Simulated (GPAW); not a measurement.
# LiF (P6_3mc): G0W0 with GPAW, start to end

How does a plane-wave GW calculation on LiF (P6_3mc) run from the first input to the gap?

Program: GPAW 26.7.0. Level of theory: LDA and many-body steps on it, plane waves. Results are calculated unless marked as measured.

### 1. Starting point

The structure is hexagonal, space group P6_3mc (No. 186). The conventional cell has a = 3.061 Å, b = 3.061 Å, c = 4.807 Å, α = 90.00°, β = 90.00°, γ = 120.00°. Nearest to Li lie 4 F at 1.85 to 1.86 Å. Nearest to F lie 4 Li at 1.85 to 1.86 Å. Farther neighbours and most contacts between anions are not listed.

The cell and positions are those that the Materials Project relaxed with its own functionals (PBE, PBE+U or r2SCAN), kept fixed. This is not the form that LiF usually takes at ambient conditions.

### 2. Ground state

This step: GPAW 26.7.0; DFT, LDA, plane waves, PAW.

The ground-state density comes first.

The input, run.py:

```python
import json
import numpy as np
from gpaw.mpi import world
from ase import Atoms
from gpaw import GPAW, PW, FermiDirac

atoms = Atoms(['Li', 'Li', 'F', 'F'],
    cell=[[3.0609398175, 0.0000000000, 0.0000000000],
      [-1.5304699087, 2.6508516414, 0.0000000000],
      [0.0000000000, 0.0000000000, 4.8073245700]],
    scaled_positions=[[0.3333333333, 0.6666666667, 0.3811542600],
      [0.6666666667, 0.3333333333, 0.8811542600],
      [0.3333333333, 0.6666666667, 0.9938437400],
      [0.6666666667, 0.3333333333, 0.4938437400]],
    pbc=(True, True, True))
calc = GPAW(mode=PW(600),
    xc='LDA',
    kpts={'size': (9, 9, 6), 'gamma': True},
    occupations=FermiDirac(0.001),
    nbands=-8,
    convergence={'density': 1e-6, 'bands': -3},
    maxiter=100,
    txt='gs.txt')
atoms.calc = calc
res = {'energy': atoms.get_potential_energy()}
kpts = calc.get_ibz_k_points()
res['kpts'] = kpts
res['eigenvalues'] = [calc.get_eigenvalues(kpt=k) for k in range(len(kpts))]
res['n_electrons'] = calc.get_number_of_electrons()
calc.write('gs.gpw')

if world.rank == 0:
    with open('result.json', 'w') as f:
        json.dump(res, f, default=lambda x: x.tolist())
```

Launch:

```bash
mpirun -n 4 gpaw python run.py
```

Numbers of over 12 decimals in the logs are rounded to 6 here.

The log of the run:

```text
__  _  _
 | _ |_)|_||  |
 |__||  | ||/\| - 26.7.0

Input parameters:
  mode=PW(ecut=600.0),
  convergence={'density': 1e-06, 'bands': -3},
  kpts=MonkhorstPack(size=(9, 9, 6), gamma=True),
  maxiter=100,
  nbands=-8,
  occupations=Occupations(name='fermi-dirac', width=0.001, fixmagmom=False),
  xc=XC(name='LDA')
  [... matrices ...]
Diagonalizing LCAO Hamiltonian
Converting LCAO to pw mode

        F
           Li

           F
        Li

Atoms  # Å, Bohr magnetons
|   | symbol |         x |        y |        z |    initial magnetic moments |
| 0 |     Li | -0.000000 | 1.767234 | 1.832332 | ( 0.0000,  0.0000,  0.0000) |
| 1 |     Li |  1.530470 | 0.883617 | 4.235995 | ( 0.0000,  0.0000,  0.0000) |
| 2 |      F | -0.000000 | 1.767234 | 4.777729 | ( 0.0000,  0.0000,  0.0000) |
| 3 |      F |  1.530470 | 0.883617 | 2.374067 | ( 0.0000,  0.0000,  0.0000) |

Unit cell  # Å
| periodic |         x |        y |        z |  lengths |     angles |
|      yes |  3.060940 | 0.000000 | 0.000000 | 3.060940 |  90.000000 |
|      yes | -1.530470 | 2.650852 | 0.000000 | 3.060940 |  90.000000 |
|      yes |  0.000000 | 0.000000 | 4.807325 | 4.807325 | 120.000000 |

Number of symmetries: 6
Symmetry operations  # r_c * U_cc + t_c -> r_c
|   | kind |            matrix            |
| 0 |  σ   |  1, 1, 0,  0,-1, 0,  0, 0, 1 |
| 1 |  E   |  1, 0, 0,  0, 1, 0,  0, 0, 1 |
| 2 |  C3  |  0, 1, 0, -1,-1, 0,  0, 0, 1 |
| 3 |  σ   |  0,-1, 0, -1, 0, 0,  0, 0, 1 |
| 4 |  σ   | -1, 0, 0,  1, 1, 0,  0, 0, 1 |
| 5 |  C3  | -1,-1, 0,  1, 0, 0,  0, 0, 1 |

BZ-sampling:
  Number of BZ points: 486
  Number of IBZ points: 62

  Monkhorst-Pack size: [9, 9, 6]
  Monkhorst-Pack shift: [0.0, 0.0, 0.083333]

K-points  # in reciprocal-cell coordinates
|     |                                coordinates |     weight |
|   0 | (  0.00000000,   0.00000000,   0.00000000) | 0.00205761 |
|   1 | (  0.00000000,   0.00000000,   0.16666667) | 0.00411523 |
|   2 | (  0.00000000,   0.00000000,   0.33333333) | 0.00411523 |
|   3 | (  0.00000000,   0.00000000,   0.50000000) | 0.00205761 |
|   4 | (  0.11111111,   0.00000000,  -0.33333333) | 0.01234568 |
|   5 | (  0.11111111,   0.00000000,  -0.16666667) | 0.01234568 |
|   6 | (  0.11111111,   0.00000000,   0.00000000) | 0.01234568 |
|   7 | (  0.11111111,   0.00000000,   0.16666667) | 0.01234568 |
|   8 | (  0.11111111,   0.00000000,   0.33333333) | 0.01234568 |
|   9 | (  0.11111111,   0.00000000,   0.50000000) | 0.01234568 |
| ... |                                            |            |
|  61 | (  0.44444444,   0.44444444,   0.50000000) | 0.01234568 |

Plane wave coefficients: 1323
Cutoff: 600.0 eV

Spin-components: 1 (collinear spins)
Bands:           16
Projectors:      16
Spin-degeneracy: 2
Datatype:        complex128

  Storage: CPU
  Wave functions: 20_681_216 bytes (5_170_304 per core)
  Projectors: 27_144_096 bytes (6_786_024 per core)
  [... matrices ...]
Parallelization:
  kpt:    4
  domain: 1
  band:   1

Density:
  Valence electrons: 16.0
  Components: 1
  Grid points: [18 18 28]
  Charge: 0.0  # |e|

Potential:
  Grid points: [18 18 28]

species:
  Li:
    name:    Lithium
    Z:       3.0
    valence: 1
    core:    2
    charge:  0.0  # [|e|]
    compensation charges:
      type: gauss
      rc: 0.33  # [Å]
      lmax: 2
    cutoffs:
      filter: 1.91  # [Å]
      core: 2.55  # [Å]
    projectors
    | kind |    occ | energy [eV] | rcut [Å] |
    |   2s |  1.000 |      -2.874 |    1.058 |
    |   2p |  0.000 |      -1.126 |    1.058 |
    |    s |        |      24.338 |    1.058 |

    Using partial waves for Li as LCAO basis

  F:
    name:    Fluorine
    Z:       9.0
    valence: 7
    core:    2
    charge:  0.0  # [|e|]
    compensation charges:
      type: gauss
      rc: 0.20  # [Å]
      lmax: 2
    cutoffs:
      filter: 1.14  # [Å]
      core: 0.74  # [Å]
    projectors
    | kind |    occ | energy [eV] | rcut [Å] |
    |   2s |  2.000 |     -29.647 |    0.635 |
    |   2p |  5.000 |     -11.293 |    0.635 |
    |    s |        |      -2.435 |    0.635 |
    |    p |        |      15.918 |    0.635 |
    |    d |        |       0.000 |    0.635 |

    Using partial waves for F as LCAO basis

Reference energy: -5797.135176  # eV

eigensolver:
  PPCG
  Converge bands: -3
  niter=2

density mixing:
  MSR1-Mixer
  Pratt-step length: 0.05
  Maximum mixing coefficient: 0.75
  Old densities: 10
  SVD Regularization: 0.005
  Good broyden scale: 1.0
  Trust region scale: 1.0
  Backstep threshold: 4.0
  History deletion threshold: 6.0
  Fourier metric: weight=20.0, sigma=0.015

occupation numbers:
  Fermi-Dirac:
    width: 0.0010  # eV

poisson solver:
  ecut: 4800.0  # eV

xc functional:
  name: None

Initialization done in: 1.316 s

convergence criteria:
- Maximum integral of absolute [dens]ity change: 1e-06 electrons / valence electron
- Maximum [total energy] change in last 3 cyles: 0.0005 eV / valence electron
- Maximum integral of absolute [eigenst]ate change: 4e-08 eV^2 / valence electron
maximum number of iterations: 100

SCF iterations
|iter     |     time |      energy | eigst |  dens |
|iter:   1|  |  -21.039442 | +1.00 |       |
|iter:   2|  |  -20.879607 | -0.58 | -1.00 |
|iter:   3|  |  -20.412956 | -0.77 | -1.05 |
|iter:   4|  |  -20.410531 | -3.09 | -1.47 |
|iter:   5|  |  -20.412157c| -3.48 | -1.78 |
|iter:   6|  |  -20.412171c| -5.21 | -2.95 |
|iter:   7|  |  -20.412176c| -6.11 | -3.29 |
|iter:   8|  |  -20.412176c| -7.53c| -4.86 |
|iter:   9|  |  -20.412176c| -7.89c| -5.28 |
|iter:  10|  |  -20.412176c| -8.77c| -6.43c|

Converged in 10 steps
SCF loop duration: 5.727 s (0.573 s/step)
Energy contributions relative to reference atoms: (reference = -5797.135176)
  [... matrices ...]
Energy contributions:
  Kinetic:          25.468694
  Coulomb:         -25.241697
  Zero:              0.398136
  External:          0.000000
  Xc:              -21.037309
  Entropy:          -0.000000
  Spinorbit:         0.000000
  ----------------------------
  Free energy:     -20.412176
  Extrapolated:    -20.412176

dipole moment: (0.000003, 0.000005, 14.670977)  # |e|*Ang

Fermi level: 0.445
Eigenvalues  # (at kpt = [0.000, 0.000, 0.000])
| band index |      eig [eV] | occ [0-2] |
|          0 |       -21.655 |     2.000 |
|          1 |       -21.362 |     2.000 |
|          2 |        -4.813 |     2.000 |
|          3 |        -2.988 |     2.000 |
|          4 |        -2.988 |     2.000 |
|          5 |        -2.648 |     2.000 |
|          6 |        -2.648 |     2.000 |
|          7 |        -2.498 |     2.000 |
|          8 |         5.061 |     0.000 |
|          9 |         9.313 |     0.000 |
|         10 |        12.602 |     0.000 |
|         11 |        15.808 |     0.000 |
|         12 |        15.808 |     0.000 |
|         13 |        16.911 |     0.000 |
|         14 |        16.911 |     0.000 |
|         15 |        17.583 |     0.000 |

Gap: 7.558 eV
Transition (v -> c):
  (s=0, k=0, n=7, [0.00, 0.00, 0.00]) -> (s=0, k=0, n=8, [0.00, 0.00, 0.00])
No difference between direct/indirect transitions
# Writing to gs.gpw (mode='')
  [... matrices ...]
```

Elapsed: 8.8 s, on 4 MPI ranks of Arm Neoverse V1, shared host; peak memory 0.63 GiB; 35 s of CPU time.

Numbers from this step:

* total energy: -20.41 eV
* gap: 7.558 eV
* k of the valence top: 0, 0, 0
* k of the conduction bottom: 0, 0, 0
* least direct gap: 7.558 eV

The gap is direct, at Γ.

### 3. Bands along the symmetry lines

Levels along a band path, at the cheap level, show where the edges lie and whether the meshes to come will hold them.

The input, run.py:

```python
import json
import numpy as np
from gpaw.mpi import world
from gpaw import GPAW

path = [[0.000000, 0.000000, 0.000000],
    [0.062500, 0.000000, 0.000000],
    [0.125000, 0.000000, 0.000000],
    [0.187500, 0.000000, 0.000000],
    [0.250000, 0.000000, 0.000000],
    [0.312500, 0.000000, 0.000000],
    [0.375000, 0.000000, 0.000000],
    [0.437500, 0.000000, 0.000000],
    [0.500000, 0.000000, 0.000000],
    [0.479167, 0.041667, 0.000000],
    [0.458333, 0.083333, 0.000000],
    [0.437500, 0.125000, 0.000000],
    [0.416667, 0.166667, 0.000000],
    [0.395833, 0.208333, 0.000000],
    [0.375000, 0.250000, 0.000000],
    [0.354167, 0.291667, 0.000000],
    [0.333333, 0.333333, 0.000000],
    [0.291667, 0.291667, 0.000000],
    [0.250000, 0.250000, 0.000000],
    [0.208333, 0.208333, 0.000000],
    [0.166667, 0.166667, 0.000000],
    [0.125000, 0.125000, 0.000000],
    [0.083333, 0.083333, 0.000000],
    [0.041667, 0.041667, 0.000000],
    [0.000000, 0.000000, 0.000000],
    [0.000000, 0.000000, 0.062500],
    [0.000000, 0.000000, 0.125000],
    [0.000000, 0.000000, 0.187500],
    [0.000000, 0.000000, 0.250000],
    [0.000000, 0.000000, 0.312500],
    [0.000000, 0.000000, 0.375000],
    [0.000000, 0.000000, 0.437500],
    [0.000000, 0.000000, 0.500000],
    [0.062500, 0.000000, 0.500000],
    [0.125000, 0.000000, 0.500000],
    [0.187500, 0.000000, 0.500000],
    [0.250000, 0.000000, 0.500000],
    [0.312500, 0.000000, 0.500000],
    [0.375000, 0.000000, 0.500000],
    [0.437500, 0.000000, 0.500000],
    [0.500000, 0.000000, 0.500000],
    [0.479167, 0.041667, 0.500000],
    [0.458333, 0.083333, 0.500000],
    [0.437500, 0.125000, 0.500000],
    [0.416667, 0.166667, 0.500000],
    [0.395833, 0.208333, 0.500000],
    [0.375000, 0.250000, 0.500000],
    [0.354167, 0.291667, 0.500000],
    [0.333333, 0.333333, 0.500000],
    [0.291667, 0.291667, 0.500000],
    [0.250000, 0.250000, 0.500000],
    [0.208333, 0.208333, 0.500000],
    [0.166667, 0.166667, 0.500000],
    [0.125000, 0.125000, 0.500000],
    [0.083333, 0.083333, 0.500000],
    [0.041667, 0.041667, 0.500000],
    [0.000000, 0.000000, 0.500000],
    [0.500000, 0.000000, 0.500000],
    [0.500000, 0.000000, 0.437500],
    [0.500000, 0.000000, 0.375000],
    [0.500000, 0.000000, 0.312500],
    [0.500000, 0.000000, 0.250000],
    [0.500000, 0.000000, 0.187500],
    [0.500000, 0.000000, 0.125000],
    [0.500000, 0.000000, 0.062500],
    [0.500000, 0.000000, 0.000000],
    [0.333333, 0.333333, 0.500000],
    [0.333333, 0.333333, 0.437500],
    [0.333333, 0.333333, 0.375000],
    [0.333333, 0.333333, 0.312500],
    [0.333333, 0.333333, 0.250000],
    [0.333333, 0.333333, 0.187500],
    [0.333333, 0.333333, 0.125000],
    [0.333333, 0.333333, 0.062500],
    [0.333333, 0.333333, 0.000000]]
calc = GPAW('gs.gpw').fixed_density(kpts=path,
    symmetry='off',
    nbands=18,
    convergence={'bands': 14},
    txt='bands.txt')
res = {}
kpts = calc.get_ibz_k_points()
res['kpts'] = kpts
res['eigenvalues'] = [calc.get_eigenvalues(kpt=k) for k in range(len(kpts))]
res['n_electrons'] = calc.get_number_of_electrons()

if world.rank == 0:
    with open('result.json', 'w') as f:
        json.dump(res, f, default=lambda x: x.tolist())
```

Launch:

```bash
mpirun -n 4 gpaw python run.py
```

The log of the run:

```text
Diagonalizing LCAO Hamiltonian
Converting LCAO to pw mode
convergence criteria:
- Maximum integral of absolute [eigenst]ate change: 4e-08 eV^2 / valence electron
maximum number of iterations: 100

SCF iterations
|iter     |     time |      energy | eigst |  dens |
|iter:   1|  |             | +1.26 |       |
|iter:   2|  |             | -0.48 |       |
|iter:   3|  |             | -2.30 |       |
|iter:   4|  |             | -3.92 |       |
|iter:   5|  |             | -5.33 |       |
|iter:   6|  |             | -6.75 |       |
|iter:   7|  |             | -7.87c|       |
SCF steps: 7
  __  _  _
 | _ |_)|_||  |
 |__||  | ||/\| - 26.7.0

Input parameters:
  mode=PW(ecut=600.0),
  convergence={'bands': 14},
  gpts=array([18, 18, 28]),
  kpts=KPoints(kpts=array([[0.      , 0.      , 0.      ],
         [0.0625  , 0.      , 0.      ],
         [0.125   , 0.      , 0.      ],
         [0.1875  , 0.      , 0.      ],
[...]
[0.479167, 0.041667, 0.      ],
         [0.458333, 0.083333, 0.      ],
[...]
[0.416667, 0.166667, 0.      ],
[...]
[0.5     , 0.      , 0.0625  ],
         [0.5     , 0.      , 0.      ],
[...]
[0.333333, 0.333333, 0.125   ],
         [0.333333, 0.333333, 0.0625  ],
         [0.333333, 0.333333, 0.      ]])),
  maxiter=100,
  nbands=18,
  occupations=Occupations(name='fermi-dirac', width=0.001, fixmagmom=False),
  parallel={},
  symmetry=Symmetry(point_group=False, time_reversal=False),
  xc=XC(name='LDA')
  [... matrices ...]
timing:  # [seconds]
  Total: 0.029  # ━━━━━━━━━━━━━━━━━━━━━━━━━━━━━━━━━━━━━━━━━━━━━━━━━━━━━━━━━━━
```

It took 8.1 s on 4 MPI ranks; peak memory 0.67 GiB; 32 s of CPU time.

This step gave:

```yaml
gap: 7.558 eV
k_of_the_valence_top: 0, 0, 0
k_of_the_conduction_bottom: 0, 0, 0
least_direct_gap: 7.558 eV
```

The gap is 7.558 eV, as in the run before at this level.

Electronic bands along the path, in eV, zero at the top of the highest filled band; v1 is the highest filled band, c1 the lowest empty one:

```csv
point,v4,v3,v2,v1,c1,c2,c3,c4
Γ,-0.49,-0.15,-0.15,0.00,7.56,11.81,15.10,18.31
halfway,-0.80,-0.78,-0.27,-0.19,8.89,12.44,14.56,16.52
M,-1.10,-1.07,-0.58,-0.41,10.97,11.92,14.66,14.79
halfway,-1.28,-0.82,-0.74,-0.52,11.33,12.37,14.34,14.77
K,-1.25,-1.08,-0.66,-0.66,11.81,12.98,14.15,14.15
halfway,-0.95,-0.63,-0.43,-0.25,9.29,12.52,14.93,15.76
Γ,-0.49,-0.15,-0.15,0.00,7.56,11.81,15.10,18.31
halfway,-0.44,-0.38,-0.20,-0.20,8.03,10.83,15.98,18.33
A,-0.32,-0.32,-0.32,-0.32,9.26,9.26,17.38,17.38
halfway,-0.59,-0.59,-0.54,-0.54,9.98,9.98,16.01,16.01
L,-0.75,-0.75,-0.60,-0.60,10.88,10.88,14.70,14.70
halfway,-1.09,-1.09,-0.45,-0.45,11.38,11.38,14.16,14.16
H,-1.40,-1.40,-0.40,-0.40,12.24,12.24,13.22,13.22
halfway,-0.79,-0.79,-0.47,-0.47,10.23,10.23,15.69,15.69
A,-0.32,-0.32,-0.32,-0.32,9.26,9.26,17.38,17.38
jump to L,-0.75,-0.75,-0.60,-0.60,10.88,10.88,14.70,14.70
halfway,-0.97,-0.92,-0.51,-0.51,10.90,11.34,14.65,14.92
M,-1.10,-1.07,-0.58,-0.41,10.97,11.92,14.66,14.79
jump to H,-1.40,-1.40,-0.40,-0.40,12.24,12.24,13.22,13.22
halfway,-1.34,-1.26,-0.52,-0.52,11.92,12.70,13.63,13.63
K,-1.25,-1.08,-0.66,-0.66,11.81,12.98,14.15,14.15
```

### 4. Empty states on the mesh, 3×3×4 mesh, 260 bands

The sums over transitions need many empty states on a uniform mesh; this step solves for them.

The input, run.py:

```python
import json
import numpy as np
from gpaw.mpi import world
from gpaw import GPAW

calc = GPAW('gs.gpw').fixed_density(kpts={'size': (3, 3, 4), 'gamma': True},
    parallel={'domain': 1, 'band': 1},
    txt='nscf.txt')
calc.diagonalize_full_hamiltonian(nbands=260)
calc.write('full.gpw', mode='all')
res = {}
kpts = calc.get_ibz_k_points()
res['kpts'] = kpts
res['eigenvalues'] = [calc.get_eigenvalues(kpt=k) for k in range(len(kpts))]
res['n_electrons'] = calc.get_number_of_electrons()

if world.rank == 0:
    with open('result.json', 'w') as f:
        json.dump(res, f, default=lambda x: x.tolist())
```

Launch:

```bash
mpirun -n 4 gpaw python run.py
```

The log of the run:

```text
Diagonalizing LCAO Hamiltonian
Converting LCAO to pw mode
convergence criteria:
- Maximum integral of absolute [eigenst]ate change: 4e-08 eV^2 / valence electron
maximum number of iterations: 100

SCF iterations
|iter     |     time |      energy | eigst |  dens |
|iter:   1|  |             | +1.14 |       |
|iter:   2|  |             | -0.44 |       |
|iter:   3|  |             | -1.37 |       |
[...]
|iter:   8|  |             | -6.25 |       |
|iter:   9|  |             | -7.25 |       |
|iter:  10|  |             | -7.77c|       |
SCF steps: 10
  __  _  _
 | _ |_)|_||  |
 |__||  | ||/\| - 26.7.0

Input parameters:
  mode=PW(ecut=600.0),
  convergence={'density': 1e-06, 'bands': -3},
  gpts=array([18, 18, 28]),
  kpts=MonkhorstPack(size=(3, 3, 4), gamma=True),
  maxiter=100,
  nbands=16,
  occupations=Occupations(name='fermi-dirac', width=0.001, fixmagmom=False),
  parallel={'domain': 1, 'band': 1},
  xc=XC(name='LDA')
Matrix size: 1309x1309
# Writing to full.gpw (mode='all')
  [... matrices ...]

timing:  # [seconds]
  Total: 7.917  # ━━━━━━━━━━━━━━━━━━━━━━━━━━━━━━━━━━━━━━━━━━━━━━━━━━━━━━━━━━━
```

It took 12 s on 4 MPI ranks; peak memory 1.2 GiB.

Numbers from this step:

* gap: 7.558 eV
* k of the valence top: 0, 0, 0
* k of the conduction bottom: 0, 0, 0
* least direct gap: 7.558 eV
* k points computed: 10
* lowest point of the top converged band, above the valence top: 192.3437 eV

On this mesh the gap is 7.558 eV.

(Part 1 of 2 ends here.)

[Paths, hosts, dates, memory and timing lines, banners, echoed tables and standing remarks are left out of the program output.]

[Logs are printed without paths, hosts, clocks, repeated set-up lines and the standing remarks that a program may print on its own settings, such as how far it seeks lower states.]

[Runs of the session that timed out or met a known fault of the program may be left out.]

[Hosts, paths, dates, database ids (printed as entryN), source tags and the programs' standing remarks are cut or masked in the printed files.]
